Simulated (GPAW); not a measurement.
**V K-edge XANES of VS2 (P-3m1)**

What does one-electron theory with a core hole give for the V K edge of VS2 (P-3m1)?

Program: GPAW 26.7.0. Level of theory: X-ray absorption from dipole matrix elements to empty bands, plane-wave PAW LDA. Results are calculated unless marked as measured.

## 1. The structure

The structure is trigonal, space group P-3m1 (No. 164). Conventional cell: a = 3.270 Å, b = 3.270 Å, c = 5.933 Å, α = 90.00°, β = 90.00°, γ = 120.00°. Nearest to V lie 6 S at 2.36 Å. S has 3 V at 2.36 Å nearest. Farther neighbours and most contacts between anions are not listed.

## 2. The field without a hole

A plain self-consistent run shows whether there is a gap and which moments survive; both decide the set-up of the core-hole run.

scf.py reads:

```python
import numpy as np
from ase import Atoms
from ase.parallel import parprint, paropen
from gpaw import GPAW, PW, FermiDirac, Mixer, MixerDif, setup_paths
from gpaw.test import gen
setup_paths.insert(0, '.')
gen('V', name='nch1s', xcname='LDA', corehole=(1, 0, 0), write_xml=True)
from gpaw.mpi import world
world.barrier()

atoms = Atoms('V2S4',
    cell=[[1.63483261, 2.83161315, 0],
     [-1.63483261, 2.83161315, 5.93307177],
     [3.26966523, 0, 5.93307177]],
    scaled_positions=[[0, 0, 0],
     [0.5, 0.5, 0.5],
     [0.38031167, 0.286355, 0.95302167],
     [0.88031167, 0.786355, 0.45302167],
     [0.11968834, 0.213645, 0.54697833],
     [0.61968833, 0.713645, 0.04697833]],
    magmoms=[2.0, -2.0, 0.0, 0.0, 0.0, 0.0],
    pbc=True)
atoms.calc = calc = GPAW(legacy_gpaw=True, mode=PW(430), xc='LDA', setups={0: 'nch1s'},
    kpts={'size': (4, 4, 4), 'gamma': True}, occupations=FermiDirac(0.05),
    charge=0, mixer=MixerDif(0.05, 8, 50), maxiter=150,
    convergence={'density': 0.0001}, txt='scf.txt')
energy = atoms.get_potential_energy() + calc.get_reference_energy()
ef = calc.get_fermi_level()
out = dict(energy=energy, fermi=ef, forces=atoms.get_forces().tolist(), magmoms=atoms.get_magnetic_moments().tolist())
parprint(f'all-electron energy {energy:.4f} eV, Fermi level {ef:.4f} eV')
ev = np.array([[calc.get_eigenvalues(k, s) for k in range(len(calc.get_ibz_k_points()))] for s in range(calc.get_number_of_spins())])
out['homo'], out['lumo'], out['counts'] = ev[ev < ef].max(), ev[ev > ef].min(), sorted(set((ev < ef).sum((0, 2)).tolist()))
out['filled'] = (ev[:, 0] < ef).sum(1).tolist()
import json
with paropen('out.json', 'w') as f:
    json.dump(out, f)
```

Run with:

```
$ OMP_NUM_THREADS=1 mpirun -n 4 gpaw python scf.py
```

Numbers of over 12 decimals in the logs are rounded to 6 here.

The program printed:

```text
Input parameters:
  convergence: {density: 0.0001}
  kpts: {gamma: True,
         size: (4, 4, 4)}
  maxiter: 150
  mixer: {backend: pulay,
          beta: 0.05,
          method: difference,
          nmaxold: 8,
          weight: 50}
  mode: {ecut: 430.0,
         name: pw}
  occupations: {fixmagmom: False,
                name: fermi-dirac,
                width: 0.05}
  setups: {0: nch1s}

Initialize ...

[... PAW data sets ...]

Reference energy: -94833.539443  # eV

Spin-polarized calculation.
Initial magnetic moment: 0.000000

[... convergence settings ...]
Symmetries present (total): 2
  [... symmetry matrices ...]

64 k-points: 4 x 4 x 4 Monkhorst-Pack grid + [1/8,1/8,1/8]
36 k-points in the irreducible part of the Brillouin zone
       k-points in crystal coordinates                weights
   0:     0.00000000    0.00000000    0.00000000          1/64
   1:     0.00000000    0.00000000    0.25000000          2/64
   2:     0.00000000    0.00000000    0.50000000          1/64
   3:     0.00000000    0.25000000   -0.25000000          2/64
   4:     0.00000000    0.25000000    0.00000000          2/64
   5:     0.00000000    0.25000000    0.25000000          2/64
   6:     0.00000000    0.25000000    0.50000000          2/64
   7:     0.00000000    0.50000000    0.00000000          1/64
   8:     0.00000000    0.50000000    0.25000000          2/64
   9:     0.00000000    0.50000000    0.50000000          1/64
          ...
  35:     0.50000000    0.50000000    0.50000000          1/64

Wave functions: Plane wave expansion
  Cutoff energy: 430.000 eV
  Number of coefficients (min, max): 2200, 2241
  Pulay-stress correction: 0.000000 eV/Ang^3 (de/decut=0.000000)
  Using FFTW library
  Wavefunction extrapolation:
    Improved wavefunction reuse through dual PAW basis

Occupation numbers: Fermi-Dirac:
  width: 0.0500  # eV

Eigensolver
   Davidson(niter=2)

Densities:
  Coarse grid: 16*35*35 grid
  Fine grid: 32*70*70 grid
  Total Charge: 0.000000

Density mixing:
  Method: difference
  Backend: pulay
  Linear mixing parameter: 0.05
  old densities: 8
  Width of damping distribution: 1.1
  Damping of long wavelength oscillations: 50

[... Hamiltonian set-up ...]
Number of atoms: 6
Number of atomic orbitals: 42
Number of bands in calculation: 34
Number of valence electrons: 50
Bands to converge: occupied

... initialized

Initializing position-dependent things.

Density initialized from atomic densities
Creating initial wave functions:
  34 bands from LCAO basis set

              S
                S
             V

         S
            S

       V

Atomic positions and initial magnetic moments

Positions:
   0 V      0.000000    0.000000    0.000000    ( 0.0000,  0.0000,  2.0000)
   1 V      1.634833    2.831613    5.933072    ( 0.0000,  0.0000, -2.0000)
   2 S      3.269665    1.887742    7.353311    ( 0.0000,  0.0000,  0.0000)
   3 S      1.634833    4.719355    7.353311    ( 0.0000,  0.0000,  0.0000)
   4 S      1.634833    0.943871    4.512833    ( 0.0000,  0.0000,  0.0000)
   5 S     -0.000000    3.775484    4.512833    ( 0.0000,  0.0000,  0.0000)

Unit cell:
           periodic     x           y           z      points  spacing
  1. axis:    yes    1.634833    2.831613    0.000000    16     0.1970
  2. axis:    yes   -1.634833    2.831613    5.933072    35     0.1460
  3. axis:    yes    3.269665    0.000000    5.933072    35     0.1460

  Lengths:   3.269665   6.774367   6.774367
  Angles:   49.415420  76.035170  76.035170

Effective grid spacing dv^(1/3) = 0.1776

iter:   1   -43.190507                   +0.0000
iter:   2   -43.613284   -0.32  -1.30    -0.0000
iter:   3   -43.490968   -1.32  -1.31    +0.0000
iter:   4   -43.409832   -1.88  -1.36    +0.0000
iter:   5   -43.216034   -1.18  -1.42    -0.0000
iter:   6   -43.419590   -1.92  -1.73    -0.0000
iter:   7   -43.092021   -1.57  -1.63    -0.0000
iter:   8   -43.086466   -2.85  -2.42    -0.0000
iter:   9   -43.086698c  -3.63  -2.64    -0.0000
iter:  10   -43.088222c  -3.40  -2.63    -0.0000
iter:  11   -43.084986c  -3.56  -2.59    -0.0000
iter:  12   -43.085366c  -3.99  -3.28    -0.0000
iter:  13   -43.084831c  -4.21  -2.99    -0.0000
iter:  14   -43.084825c  -4.68  -3.68    -0.0000
iter:  15   -43.084817c  -6.19  -3.73    -0.0000
iter:  16   -43.084835c  -5.46  -3.96    -0.0000
iter:  17   -43.084823c  -6.73  -4.15c   -0.0000
iter:  18   -43.084824c  -7.99c -4.60c   -0.0000

Converged after 18 iterations.

Dipole moment: (0.000000, 0.000000, -0.000000) |e|*Ang

Total magnetic moment: (0.000000, 0.000000, -0.000001)
Local magnetic moments:
   0 V  ( 0.000000,  0.000000, -0.000056)
   1 V  ( 0.000000,  0.000000,  0.000055)
   2 S  ( 0.000000,  0.000000,  0.000001)
   3 S  ( 0.000000,  0.000000, -0.000001)
   4 S  ( 0.000000,  0.000000, -0.000001)
   5 S  ( 0.000000,  0.000000,  0.000001)

Energy contributions relative to reference atoms: (reference = -94833.539443)

Kinetic:         +6.421593
Potential:      -12.994721
External:        +0.000000
XC:             -36.844113
Entropy (-ST):   -0.040861
Local:           +0.352847
SIC:             +0.000000
--------------------------
Free energy:    -43.105255
Extrapolated:   -43.084824

Spin contamination: 0.000068 electrons
Showing only first 2 kpts
                      Up                     Down
 Kpt  Band  Eigenvalues  Occupancy  Eigenvalues  Occupancy
  0    23      5.54649    0.98654      5.54649    0.98654
  0    24      5.55051    0.98543      5.55051    0.98543
  0    25      5.84344    0.16188      5.84343    0.16188
  0    26      5.98184    0.01198      5.98184    0.01198

  1    23      4.99432    1.00000      4.99432    1.00000
  1    24      5.09992    1.00000      5.09992    1.00000
  1    25      5.75203    0.54583      5.75203    0.54583
  1    26      6.50843    0.00000      6.50842    0.00000

Fermi level: 5.76122

No gap
No difference between direct/indirect transitions

Forces in eV/Ang:
  0 V     0.00000    0.00000    0.00000
  1 V     0.00000    0.00000    0.00000
  2 S    -0.02233    0.01289   -0.19574
  3 S    -0.02230    0.01287   -0.19585
  4 S     0.02230   -0.01287    0.19585
  5 S     0.02233   -0.01289    0.19574
Scalar-relativistic atomic LDA calculation for V (Vanadium, Z=23)
Core hole in 1s state (1s occupation: 2.0)
600 radial gridpoints.
|------------------------------------------------|
|------------------------------------------------|
[... the atom generator's iteration count ...]

Energy contributions:
-------------------------
Kinetic:     +955.029371
XC:           -43.122236
Potential:  -1858.849044
-------------------------
Total:       -946.941909

state      eigenvalue         ekin         rmax
-----------------------------------------------
1s^2.0 :  -196.597232   257.919670        0.044
2s^2.0 :   -22.085145    45.302139        0.256
2p^6.0 :   -18.478769    44.150141        0.208
3s^2.0 :    -2.565793     9.552670        0.820
3p^6.0 :    -1.615533     8.189495        0.844
3d^3.0 :    -0.197746     4.508086        0.888
4s^2.0 :    -0.178072     0.959169        2.730
4p^0.0 :    -0.056085     0.492748        3.640
-----------------------------------------------
(units: Bohr and Hartree)

Generating PAW setup
Kinetic energy of the core from tauc = 876.584188
Cutoffs:
rc(s)=2.370
rc(p)=2.420
rc(d)=2.210
rc(vbar)=2.310
rc(comp)=2.240
rc(nct)=2.420

Kinetic energy of the core states: 871.344464
Charge: 0.0
Core electrons: 10.0
Valence electrons: 13.0
Pseudo-core charge: 0.000000
Shape function alpha=1.993
Pseudo-electron charge 4.828295
state    eigenvalue         norm
--------------------------------
3s(2) :    -2.565793     0.236428
4s(2) :    -0.178072     1.003464
3p(6) :    -1.615533     0.171625
4p(0) :    -0.056085     0.989693
3d(3) :    -0.197746     0.439587
*d    :     0.802254
--------------------------------

Diagonalizing with gridspacing h=0.050

state   all-electron     PAW
-------------------------------
3s:      -2.565793    -2.566150
3p:      -1.615533    -1.616425
3d:      -0.197746    -0.198316
*f:                    0.067119
-------------------------------
all-electron energy -94876.6243 eV, Fermi level 5.7612 eV
```

Elapsed: 33 s, on 4 MPI ranks of Intel Xeon Platinum 8559C (Emerald Rapids), shared host; peak memory 0.32 GiB; 2.2 min of CPU time.

The mesh shows no gap, so the system is treated as a metal and the core electron is put at the Fermi level (neutral cell).

## 3. Supercell without a hole, the energy reference

The photon energy needs a difference of total energies, so the cell and mesh of the coming hole run are first run without a hole.

Edit scf.py of step 2 so:

```diff
@@ -10,16 +10,22 @@
 
-atoms = Atoms('V2S4',
-    cell=[[1.63483261, 2.83161315, 0],
-     [-1.63483261, 2.83161315, 5.93307177],
-     [3.26966523, 0, 5.93307177]],
+atoms = Atoms('V4S8',
+    cell=[[3.26966523, 5.6632263, 0],
+     [6.53933045, 0, 0],
+     [-3.26966523, 0, -5.93307177]],
     scaled_positions=[[0, 0, 0],
-     [0.5, 0.5, 0.5],
-     [0.38031167, 0.286355, 0.95302167],
-     [0.88031167, 0.786355, 0.45302167],
-     [0.11968834, 0.213645, 0.54697833],
-     [0.61968833, 0.713645, 0.04697833]],
-    magmoms=[2.0, -2.0, 0.0, 0.0, 0.0, 0.0],
+     [0.5, 0, 0],
+     [0.5, 0.5, 0],
+     [0, 0.5, 0],
+     [0.33333333, 0.713645, 0.76062333],
+     [0.83333333, 0.713645, 0.76062333],
+     [0.83333333, 0.213645, 0.76062333],
+     [0.33333333, 0.213645, 0.76062333],
+     [0.16666667, 0.786355, 0.23937667],
+     [0.66666667, 0.786355, 0.23937667],
+     [0.66666667, 0.286355, 0.23937667],
+     [0.16666667, 0.286355, 0.23937667]],
+    magmoms=[2.0, 2.0, -2.0, -2.0, 0.0, 0.0, 0.0, 0.0, 0.0, 0.0, 0.0, 0.0],
     pbc=True)
 atoms.calc = calc = GPAW(legacy_gpaw=True, mode=PW(430), xc='LDA', setups={0: 'nch1s'},
-    kpts={'size': (4, 4, 4), 'gamma': True}, occupations=FermiDirac(0.05),
+    kpts={'size': (3, 3, 3), 'gamma': True}, occupations=FermiDirac(0.1),
     charge=0, mixer=MixerDif(0.05, 8, 50), maxiter=150,
```

The program printed:

```text
Input parameters:
  convergence: {density: 0.0001}
  kpts: {gamma: True,
         size: (3, 3, 3)}
  maxiter: 150
  mixer: {backend: pulay,
          beta: 0.05,
          method: difference,
          nmaxold: 8,
          weight: 50}
  mode: {ecut: 430.0,
         name: pw}
  occupations: {fixmagmom: False,
                name: fermi-dirac,
                width: 0.1}
  setups: {0: nch1s}

Initialize ...

[...]
4s(2) :    -0.178072     1.003464
3p(6) :    -1.615533     0.171625
4p(0) :    -0.056085     0.989693
3d(3) :    -0.197746     0.439587
*d    :     0.802254
--------------------------------

Diagonalizing with gridspacing h=0.050

state   all-electron     PAW
-------------------------------
3s:      -2.565793    -2.566150
3p:      -1.615533    -1.616425
3d:      -0.197746    -0.198316
*f:                    0.067119
-------------------------------
all-electron energy -189753.2361 eV, Fermi level 5.7891 eV
[key lines of the parts left out:]
Converged after 24 iterations.
Dipole moment: (-0.000000, 0.000000, -0.000000) |e|*Ang
Free energy:    -86.326046
Fermi level: 5.78915
```

Wall time 58 s (4 MPI ranks); peak memory 0.44 GiB.

Reference energy: -189753.236 eV with the cores included.

(Part 1 of 3 ends here.)

[Banner, clock and machine lines of the logs are left out without a mark of their own.]

[Logs are printed without paths, hosts, clocks, repeated set-up lines and the standing remarks that a program may print on its own settings, such as how far it seeks lower states.]

[Hosts, paths, dates, database ids (printed as entryN), source tags and the programs' standing remarks are cut or masked in the printed files.]

[Lists of maxima count a maximum above −3 eV only where it reaches 4 % of the highest in the window and stands out from its surroundings by 2 % of it (1.5 % where it reaches 55 %); shoulders and weaker maxima are passed over, and of the rest the first, up to two pre-edge ones and the few strongest are named.]
